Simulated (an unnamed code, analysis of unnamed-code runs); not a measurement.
Computed results, one entry a study.

```
LaOF (R-3m), nudged elastic band: F_i by the interstitialcy path (q = 0)
1.0
    -4.01323    6.95112    0.00000
   -12.03969    0.00000    0.00000
    -2.00662    1.15852    6.68937
La O F
12 12 13
Direct
  0.12675 0.08325 0.24598
  0.37267 0.25110 0.75232
  0.12865 0.41607 0.22804
  0.36940 0.58187 0.77518
  0.13004 0.75250 0.22307
  0.37081 0.91830 0.77016
  0.62700 0.08471 0.22764
  0.87236 0.24964 0.77066
  0.63056 0.41980 0.21881
  0.86992 0.58350 0.77402
  0.62951 0.75084 0.22413
  0.86883 0.91452 0.77944
  0.19324 0.12888 0.87712
  0.30624 0.20546 0.12108
  0.19342 0.45365 0.87058
  0.30631 0.54308 0.12877
  0.19315 0.79127 0.86941
  0.30611 0.88063 0.12766
  0.68280 0.12917 0.87176
  0.81659 0.20520 0.12650
  0.68961 0.45719 0.86801
  0.81393 0.54223 0.12741
  0.68552 0.79212 0.87076
  0.80981 0.87714 0.13022
  0.05255 0.03864 0.62223
  0.44683 0.29572 0.37595
  0.24977 0.16710 0.49916
  0.43587 0.62477 0.38366
  0.06367 0.70949 0.61456
  0.44670 0.94455 0.38496
  0.58192 0.03673 0.61538
  0.91756 0.29760 0.38284
  0.56317 0.37844 0.61111
  0.93504 0.62587 0.38312
  0.56440 0.70845 0.61512
  0.93633 0.95583 0.38712
  0.05278 0.38973 0.61329
# method: plane-wave PAW DFT, PBEsol; relaxation of all atoms of a defect supercell (and 1 further level or step)
# program: unnamed code
# settings of one run: cutoff 420 eV, 1×1×1 k-mesh, hop length ideal 2.43511 Å
# cost: 7 runs, 26 min in all on 4 threads of AMD EPYC 7R43, shared host (the runs of this entry)
# notes: The run is spin-polarised, with a total moment of 1.00 μB a cell (absolute 1.15). One k-point samples the zone, so gaps and level spacings can miss the band edges. What this leaves open: sampling at the zone centre alone can move energies of charged and open-shell states by tenths of an eV or more in cells of this size; periodic copies of the defect are only 7.1 Å apart; PBEsol makes the gap too small and tends to spread out bound carriers; spin–orbit coupling, which can matter with heavy atoms, is left out.
# barrier forward: 0.59 eV
# barrier backward: 0.59 eV
# end less start: 0.00 eV
# hop length: 2.38 Å
# band iterations, as the log counts them: 10
```

[Logs are printed without paths, hosts, clocks, repeated set-up lines and the standing remarks that a program may print on its own settings, such as how far it seeks lower states.]

[Hosts, paths, dates, database ids (printed as entryN), source tags and the programs' standing remarks are cut or masked in the printed files.]
